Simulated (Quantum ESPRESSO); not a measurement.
# Angle-resolved view of the (001) face of hcp Ru (5-atom slab), part 2 of 4

How far below the vacuum do the levels of the (001) face of hcp Ru (5-atom slab) lie, and where along the normal do they sit?

From the literature, measured:
- Relaxation, delta d1, first interlayer relaxation from earlier SXRD study: -2.4 % (surface x-ray diffraction; Ru(0001) crystal, earlier work; Literature value cited from an earlier study; possible hydrogen adsorption effect debated). Quoted in “Determining the structure of Ru(0001) from low-energy electron diffraction of a single terrace”, 2006, arxiv:cond-mat/0601475.
- Core-level shift, Ru 3d5/2 SCLS, clean surface, first layer S1 against bulk, fit strategy (ii): -360 meV (high-resolution synchrotron XPS; clean single crystal in UHV, below 130 K; value depends slightly on fit strategy (-366 meV in strategy i)). “Surface Core Level Shifts of Clean and Oxygen Covered Ru(0001)”, 2001, arxiv:cond-mat/0102350.
- Core-level shift, Ru 3d5/2 first-layer atom S1 relative to bulk, clean surface: -371 meV (high-resolution XPS; clean single-crystal surface). “O- and H- induced surface core level shifts on Ru(0001): Prevalence of the additivity rule”, 2008, arxiv:0810.2977.

Quantum ESPRESSO 7.5; DFT, PBEsol, plane waves, ultrasoft GBRV pseudopotentials, scalar-relativistic.

So far: The structure; Relaxing the atoms.

## Step 3: Self-consistent run

The self-consistent run comes first.

Input file scf.in:

```
&control
  calculation = 'scf'
  prefix = 'pes'
  outdir = './tmp'
  pseudo_dir = './pp'
  tprnfor = .true.
/
&system
  ibrav = 0
  nat = 5
  ntyp = 1
  ecutwfc = 40.0
  ecutrho = 200.0
  occupations = 'smearing'
  nbnd = 48
  smearing = 'fd'
  degauss = 0.00367
/
&electrons
  conv_thr = 3e-08
  mixing_beta = 0.3
  electron_maxstep = 120
  mixing_mode = 'local-TF'
/
ATOMIC_SPECIES
Ru 101.0700 ru_pbesol_v1.2.uspp.F.UPF
CELL_PARAMETERS angstrom
 2.706000040 0.000000000 0.000000000
 1.353000020 2.343463690 0.000000000
 0.000000000 0.000000000 22.561784090
ATOMIC_POSITIONS crystal
Ru 0.000000000 0.000000000 0.685064480
Ru 0.666666670 0.666666670 0.594529280
Ru 0.000000000 0.000000000 0.500000000
Ru 0.666666670 0.666666670 0.405470720
Ru 0.000000000 0.000000000 0.314935520
K_POINTS automatic
18 18 1 0 0 0
```

The run is started by

```
$ OMP_NUM_THREADS=1 mpirun -n 4 pw.x -nk 4 -in scf.in > scf.out
```

Log:

```text
[banner, memory and clock lines left out]
Program PWSCF v.7.5 starts

          URL

     Message from routine setup:
     using ibrav=0 with symmetry is DISCOURAGED, use correct ibrav instead

     G-vector sticks info

     bravais-lattice index     =            0
     lattice parameter (alat)  =       5.1136  a.u.
     unit-cell volume          =     965.5084 (a.u.)^3
     number of atoms/cell      =            5
     number of atomic types    =            1
     number of electrons       =        80.00
     number of Kohn-Sham states=           48
     kinetic-energy cutoff     =      40.0000  Ry
     charge density cutoff     =     200.0000  Ry
     scf convergence threshold =      3.0E-08
     mixing beta               =       0.3000
     number of iterations used =            8  local-TF  mixing
     Exchange-correlation= SLA  PW   PSX  PSC
                           (   1   4  10   8   0   0   0)

     celldm(1)=   5.113599  celldm(2)=   0.000000  celldm(3)=   0.000000
     celldm(4)=   0.000000  celldm(5)=   0.000000  celldm(6)=   0.000000

     crystal axes: (cart. coord. in units of alat)
               a(1) = (   1.000000   0.000000   0.000000 )
               a(2) = (   0.500000   0.866025   0.000000 )
               a(3) = (   0.000000   0.000000   8.337688 )

     reciprocal axes: (cart. coord. in units 2 pi/alat)
               b(1) = (  1.000000 -0.577351  0.000000 )
               b(2) = (  0.000000  1.154701  0.000000 )
               b(3) = (  0.000000  0.000000  0.119937 )

     PseudoPot. # 1 for Ru read from file:
     ./pp/ru_pbesol_v1.2.uspp.F.UPF
     Pseudo is Ultrasoft + core correction, Zval = 16.0
     Generated by new atomic code, or converted to UPF format
     Using radial grid of  967 points,  6 beta functions with:
                l(1) =   0
                l(2) =   0
                l(3) =   1
                l(4) =   1
                l(5) =   2
                l(6) =   2
     Q(r) pseudized with  8 coefficients,  rinner =    1.300   1.300   1.300
                                                       1.300   1.300

     atomic species   valence    mass     pseudopotential
     Ru               16.00   101.07000     Ru( 1.00)

     12 Sym. Ops. (no inversion) found

   Cartesian axes

     site n.     atom                  positions (alat units)
         1        Ru     tau(   1) = (   0.0000000   0.0000000   5.7118539  )
         2        Ru     tau(   2) = (   1.0000000   0.5773500   4.9569996  )
         3        Ru     tau(   3) = (   0.0000000   0.0000000   4.1688440  )
         4        Ru     tau(   4) = (   1.0000000   0.5773500   3.3806884  )
         5        Ru     tau(   5) = (   0.0000000   0.0000000   2.6258341  )

     number of k points=    37  Fermi-Dirac smearing, width (Ry)=  0.0037
                       cart. coord. in units 2pi/alat
        k(    1) = (   0.0000000   0.0000000   0.0000000), wk =   0.0061728
        k(    2) = (   0.0000000   0.0641501   0.0000000), wk =   0.0370370
        k(    3) = (   0.0000000   0.1283001   0.0000000), wk =   0.0370370
        k(    4) = (   0.0000000   0.1924502   0.0000000), wk =   0.0370370
        k(    5) = (   0.0000000   0.2566002   0.0000000), wk =   0.0370370
        k(    6) = (   0.0000000   0.3207503   0.0000000), wk =   0.0370370
        k(    7) = (   0.0000000   0.3849004   0.0000000), wk =   0.0370370
        k(    8) = (   0.0000000   0.4490504   0.0000000), wk =   0.0370370
        k(    9) = (   0.0000000   0.5132005   0.0000000), wk =   0.0370370
        k(   10) = (   0.0000000  -0.5773505   0.0000000), wk =   0.0185185
        k(   11) = (   0.0555556   0.0962251   0.0000000), wk =   0.0370370
        k(   12) = (   0.0555556   0.1603751   0.0000000), wk =   0.0740741
        k(   13) = (   0.0555556   0.2245252   0.0000000), wk =   0.0740741
        k(   14) = (   0.0555556   0.2886753   0.0000000), wk =   0.0740741
        k(   15) = (   0.0555556   0.3528253   0.0000000), wk =   0.0740741
        k(   16) = (   0.0555556   0.4169754   0.0000000), wk =   0.0740741
[...]
k(   30) = (   0.1666667  -0.6094256   0.0000000), wk =   0.0740741
        k(   31) = (   0.2222222   0.3849004   0.0000000), wk =   0.0370370
        k(   32) = (   0.2222222  -0.7056507   0.0000000), wk =   0.0740741
        k(   33) = (   0.2222222  -0.6415006   0.0000000), wk =   0.0740741
        k(   34) = (   0.2222222  -0.5773505   0.0000000), wk =   0.0370370
        k(   35) = (   0.2777778  -0.6735756   0.0000000), wk =   0.0370370
        k(   36) = (   0.2777778  -0.6094256   0.0000000), wk =   0.0740741
        k(   37) = (   0.3333333  -0.5773505   0.0000000), wk =   0.0123457

     Dense  grid:    46235 G-vectors     FFT dimensions: (  24,  24, 192)

     Smooth grid:    33081 G-vectors     FFT dimensions: (  24,  24, 180)

     Initial potential from superposition of free atoms

     starting charge      74.9999, renormalised to      80.0000

     negative rho (up, down):  3.904E-01 0.000E+00
     Starting wfcs are   65 randomized atomic wfcs

     per-process dynamical memory:    72.2 Mb

     Self-consistent Calculation

     iteration #  1     ecut=    40.00 Ry     beta= 0.30
     Davidson diagonalization with overlap
     ethr =  1.00E-02,  avg # of iterations =  2.5

     negative rho (up, down):  3.901E-01 0.000E+00

     total energy              =    -972.16918703 Ry
     estimated scf accuracy    <       8.45250913 Ry

     iteration #  2     ecut=    40.00 Ry     beta= 0.30
     Davidson diagonalization with overlap
     ethr =  1.00E-02,  avg # of iterations =  1.0

     negative rho (up, down):  4.073E-01 0.000E+00

     total energy              =    -970.01668041 Ry
     estimated scf accuracy    <       4.40779748 Ry

     iteration #  3     ecut=    40.00 Ry     beta= 0.30
     Davidson diagonalization with overlap
     ethr =  5.51E-03,  avg # of iterations =  2.2

     negative rho (up, down):  4.146E-01 0.000E+00

     total energy              =    -971.02158014 Ry
     estimated scf accuracy    <       0.22078640 Ry

     iteration #  4     ecut=    40.00 Ry     beta= 0.30
     Davidson diagonalization with overlap
     ethr =  2.76E-04,  avg # of iterations =  3.1

     negative rho (up, down):  4.248E-01 0.000E+00

     total energy              =    -971.06204667 Ry
     estimated scf accuracy    <       0.01839819 Ry

     iteration #  5     ecut=    40.00 Ry     beta= 0.30
     Davidson diagonalization with overlap
     ethr =  2.30E-05,  avg # of iterations =  5.6

     negative rho (up, down):  4.300E-01 0.000E+00

[...]
Davidson diagonalization with overlap
     ethr =  3.32E-08,  avg # of iterations =  1.3

     negative rho (up, down):  3.819E-01 0.000E+00

     total energy              =    -971.05688382 Ry
     estimated scf accuracy    <       0.00001068 Ry

     iteration # 17     ecut=    40.00 Ry     beta= 0.30
     Davidson diagonalization with overlap
     ethr =  1.33E-08,  avg # of iterations =  3.3

     negative rho (up, down):  3.815E-01 0.000E+00

     total energy              =    -971.05688163 Ry
     estimated scf accuracy    <       0.00000365 Ry

     iteration # 18     ecut=    40.00 Ry     beta= 0.30
     Davidson diagonalization with overlap
     ethr =  4.56E-09,  avg # of iterations =  2.8

     negative rho (up, down):  3.814E-01 0.000E+00

     total energy              =    -971.05688201 Ry
     estimated scf accuracy    <       0.00000113 Ry

     iteration # 19     ecut=    40.00 Ry     beta= 0.30
     Davidson diagonalization with overlap
     ethr =  1.42E-09,  avg # of iterations =  2.1

     negative rho (up, down):  3.814E-01 0.000E+00

     total energy              =    -971.05688216 Ry
     estimated scf accuracy    <       0.00000005 Ry

     iteration # 20     ecut=    40.00 Ry     beta= 0.30
     Davidson diagonalization with overlap
     ethr =  6.86E-11,  avg # of iterations =  3.7

     negative rho (up, down):  3.813E-01 0.000E+00

     total energy              =    -971.05688220 Ry
     estimated scf accuracy    <       0.00000009 Ry

     iteration # 21     ecut=    40.00 Ry     beta= 0.30
     Davidson diagonalization with overlap
     ethr =  6.86E-11,  avg # of iterations =  2.4

     negative rho (up, down):  3.813E-01 0.000E+00

     End of self-consistent calculation

          k = 0.0000 0.0000 0.0000 (  4093 PWs)   bands (ev):

   -64.6099 -64.5858 -64.3630 -64.1060 -64.1054 -35.0523 -34.8331 -34.3143
   -34.1844 -34.1844 -34.1664 -34.1664 -33.9715 -33.9547 -33.9547 -33.8685
   -33.6841 -33.6841 -33.6839 -33.6839   0.7768   1.7064   2.3017   2.6852
     2.7702   5.6379   5.6379   5.6740   5.6740   5.9130   5.9991   5.9991
     6.0611   6.3033   6.3033   6.4005   6.6202   6.6202   7.3051   7.5500
     7.5500   8.3378   8.3378   9.0223   9.2418   9.2418   9.7734   9.7734

          k = 0.0000 0.0642 0.0000 (  4095 PWs)   bands (ev):

   -64.6059 -64.5823 -64.3604 -64.1031 -64.1026 -35.0431 -34.8291 -34.3333
   -34.2102 -34.1911 -34.1723 -34.1683 -34.0043 -33.9593 -33.9418 -33.8745
   -33.7051 -33.7034 -33.6891 -33.6888   0.8890   1.8143   2.3941   2.7866
     2.8798   5.5310   5.5390   5.6557   5.7157   5.7495   6.0067   6.0780
     6.1202   6.1692   6.3541   6.4495   6.6073   6.7026   7.2687   7.5147
     7.5204   8.2603   8.3116   8.7159   8.9008   9.2253   9.4119   9.7862

          k = 0.0000 0.1283 0.0000 (  4059 PWs)   bands (ev):

   -64.5943 -64.5722 -64.3527 -64.0948 -64.0944 -35.0163 -34.8187 -34.3917
   -34.2819 -34.2102 -34.1891 -34.1702 -34.0703 -33.9726 -33.9355 -33.8945
   -33.7645 -33.7553 -33.7034 -33.7031   1.2109   2.1158   2.6479   3.0673
     3.1828   5.1972   5.2816   5.3140   5.7342   5.9368   5.9565   5.9723
[...]
k = 0.0000 0.1925 0.0000 (  4075 PWs)   bands (ev):

[...]
k = 0.0000 0.2566 0.0000 (  4105 PWs)   bands (ev):

[...]
k = 0.0000 0.3208 0.0000 (  4123 PWs)   bands (ev):

[...]
k = 0.0000 0.3849 0.0000 (  4147 PWs)   bands (ev):

[...]
k = 0.0000 0.4491 0.0000 (  4147 PWs)   bands (ev):

[...]
k = 0.0000 0.5132 0.0000 (  4145 PWs)   bands (ev):

[...]
k = 0.0000-0.5774 0.0000 (  4142 PWs)   bands (ev):

[...]
k = 0.0556 0.0962 0.0000 (  4067 PWs)   bands (ev):

[...]
k = 0.0556 0.1604 0.0000 (  4079 PWs)   bands (ev):

[...]
k = 0.0556 0.2245 0.0000 (  4100 PWs)   bands (ev):

[...]
k = 0.0556 0.2887 0.0000 (  4114 PWs)   bands (ev):

[...]
k = 0.0556 0.3528 0.0000 (  4142 PWs)   bands (ev):

[...]
k = 0.0556 0.4170 0.0000 (  4137 PWs)   bands (ev):

[...]
k = 0.0556 0.4811 0.0000 (  4135 PWs)   bands (ev):

[...]
k = 0.0556-0.6094 0.0000 (  4138 PWs)   bands (ev):

[...]
k = 0.1111 0.1925 0.0000 (  4095 PWs)   bands (ev):

[...]
k = 0.1111 0.2566 0.0000 (  4114 PWs)   bands (ev):

[...]
k = 0.1111 0.3208 0.0000 (  4132 PWs)   bands (ev):

[...]
k = 0.1111 0.3849 0.0000 (  4139 PWs)   bands (ev):

[...]
k = 0.1111 0.4491 0.0000 (  4143 PWs)   bands (ev):

[...]
k = 0.1111-0.6415 0.0000 (  4143 PWs)   bands (ev):

[...]
k = 0.1111-0.5774 0.0000 (  4140 PWs)   bands (ev):

[...]
k = 0.1667 0.2887 0.0000 (  4125 PWs)   bands (ev):

[...]
k = 0.1667 0.3528 0.0000 (  4127 PWs)   bands (ev):

[...]
k = 0.1667 0.4170 0.0000 (  4123 PWs)   bands (ev):

[...]
k = 0.1667-0.6736 0.0000 (  4140 PWs)   bands (ev):

[...]
k = 0.1667-0.6094 0.0000 (  4131 PWs)   bands (ev):

[...]
k = 0.2222 0.3849 0.0000 (  4129 PWs)   bands (ev):

[...]
k = 0.2222-0.7057 0.0000 (  4139 PWs)   bands (ev):

[...]
k = 0.2222-0.6415 0.0000 (  4121 PWs)   bands (ev):

[...]
k = 0.2222-0.5774 0.0000 (  4125 PWs)   bands (ev):

[...]
k = 0.2778-0.6736 0.0000 (  4143 PWs)   bands (ev):

[...]
k = 0.2778-0.6094 0.0000 (  4120 PWs)   bands (ev):

[...]
6.3332   6.3516   6.6843   6.7373   7.3416   7.5112   8.5130   9.2530
     9.2533   9.6103   9.6663   9.9829  10.0167  14.7556  15.4451  16.0092

          k = 0.3333-0.5774 0.0000 (  4119 PWs)   bands (ev):

   -64.4541 -64.4540 -64.2673 -63.9984 -63.9984 -34.8614 -34.8003 -34.7700
   -34.7599 -34.7110 -34.6367 -34.4352 -34.3695 -34.2384 -34.1757 -34.1714
   -34.0843 -34.0435 -33.9836 -33.9601   3.0334   3.6657   3.8583   3.8806
     4.0542   4.4436   4.5276   4.5527   4.6657   5.6122   5.8844   5.9272
     6.3862   6.3942   6.4281   6.4290   7.4101   7.5245   8.5089   9.2831
     9.3057   9.6197   9.6775   9.7791   9.8501  15.9450  15.9640  15.9835

     the Fermi energy is     8.6240 ev

!    total energy              =    -971.05688222 Ry
     estimated scf accuracy    <          2.1E-09 Ry
     smearing contrib. (-TS)   =      -0.00347668 Ry
     internal energy E=F+TS    =    -971.05340554 Ry

     The total energy is F=E-TS. E is the sum of the following terms:
     one-electron contribution =   -7549.55983623 Ry
     hartree contribution      =    3789.70757251 Ry
     xc contribution           =    -128.66956874 Ry
     ewald contribution        =    2917.46842693 Ry

     convergence has been achieved in  21 iterations

     negative rho (up, down):  3.813E-01 0.000E+00

     Forces acting on atoms (cartesian axes, Ry/au):

     atom    1 type  1   force =     0.00000000    0.00000000   -0.00380950
     atom    2 type  1   force =     0.00000000   -0.00000000    0.00378366
     atom    3 type  1   force =    -0.00000000   -0.00000000    0.00000000
     atom    4 type  1   force =    -0.00000000   -0.00000000   -0.00378366
     atom    5 type  1   force =    -0.00000000    0.00000000    0.00380950

     Total force =     0.007593     Total SCF correction =     0.000259

     XML data file, charge density, pseudopotentials, collected wavefunctions

                                        0.00s GPU  (     858 calls)
```

Elapsed: 62 s, on 4 MPI ranks of Intel Xeon Platinum 8375C at 2.90GHz (Ice Lake), shared host; 4.1 min of CPU time.

Numbers from this step:

- free energy: -13211.9019 eV
- Fermi energy: 8.624 eV

## Step 4: Planar potential and vacuum level

pp.x writes the bare plus Hartree potential and average.x takes its planar mean, whose flat part in the vacuum is the vacuum level.

Input file pp.in:

```
&inputpp
  prefix = 'pes'
  outdir = './tmp'
  filplot = 'v.dat'
  plot_num = 11
/
```

Input file average.in:

```
1
v.dat
1.0
400
3
3.779
```

The run is started by

```
$ OMP_NUM_THREADS=1 pp.x -in pp.in > pp.out
$ OMP_NUM_THREADS=1 average.x < average.in > average.out
```

Log:

```text
[banner, memory and clock lines left out]
Program POST-PROC v.7.5 starts

          URL

     ./tmp/pes.save/

     IMPORTANT: XC functional enforced from input :
     Exchange-correlation= PBESOL
                           (   1   4  10   8   0   0   0)
     Any further DFT definition will be discarded
     Please, verify this is what you really want

     G-vector sticks info

     negative rho (up, down):  3.813E-01 0.000E+00

     Calling punch_plot, plot_num =  11
     Writing data to file  v.dat
     Message from routine chdens:
     namelist plot not found or invalid, exiting
```

It took 2.6 s on 1 MPI rank.

Numbers from this step:

```yaml
work_function_upper_face: 5.077 eV
work_function_lower_face: 5.077 eV
```

From the Fermi level. Table of planar mean, electrostatic potential by z:

z (Å), planar mean, electrostatic potential (eV) and a bar from the least value:
```
      0.0        5.1 ##############################
      0.5        5.1 ##############################
      1.0        5.1 ##############################
      1.5        5.1 ##############################
      2.0        5.1 ##############################
      2.5        5.1 ##############################
      3.0        5.1 ##############################
      3.5        5.1 ##############################
      4.0        5.1 ##############################
      4.5        5.0 ##############################
      5.0        4.8 ##############################
      5.5        4.0 #############################
      6.0        1.2 ############################
      6.5      -10.2 #####################
      7.0      -46.2 #
      7.5      -24.9 #############
      8.0       -3.3 #########################
      8.5       -9.1 ######################
      9.0      -44.5 ##
      9.5      -28.9 ###########
     10.0       -3.6 #########################
     10.5       -4.8 ########################
     11.0      -34.8 ########
     11.5      -39.7 #####
     12.0       -6.4 ########################
     12.5       -2.8 ##########################
     13.0      -23.6 ##############
     13.5      -47.3 
     14.0      -11.9 ####################
     14.5       -2.9 ##########################
     15.0      -19.9 ################
     15.5      -48.0 
     16.0      -13.7 ###################
     16.5        0.5 ###########################
     17.0        3.8 #############################
     17.5        4.7 ##############################
     18.0        5.0 ##############################
     18.5        5.1 ##############################
     19.0        5.1 ##############################
     19.5        5.1 ##############################
     20.0        5.1 ##############################
     20.5        5.1 ##############################
     21.0        5.1 ##############################
     21.5        5.1 ##############################
     22.0        5.1 ##############################
     22.5        5.1 ##############################
```

(Part 2 of 4 ends here.)

[Logs are printed without paths, hosts, clocks, repeated set-up lines and the standing remarks that a program may print on its own settings, such as how far it seeks lower states.]

[Hosts, paths, dates, database ids (printed as entryN), source tags and the programs' standing remarks are cut or masked in the printed files.]

[Maps of the electrostatic potential energy from the unnamed code leave out the sawtooth potential of an applied field or a dipole correction, so their vacuum need not be flat; work functions include it.]
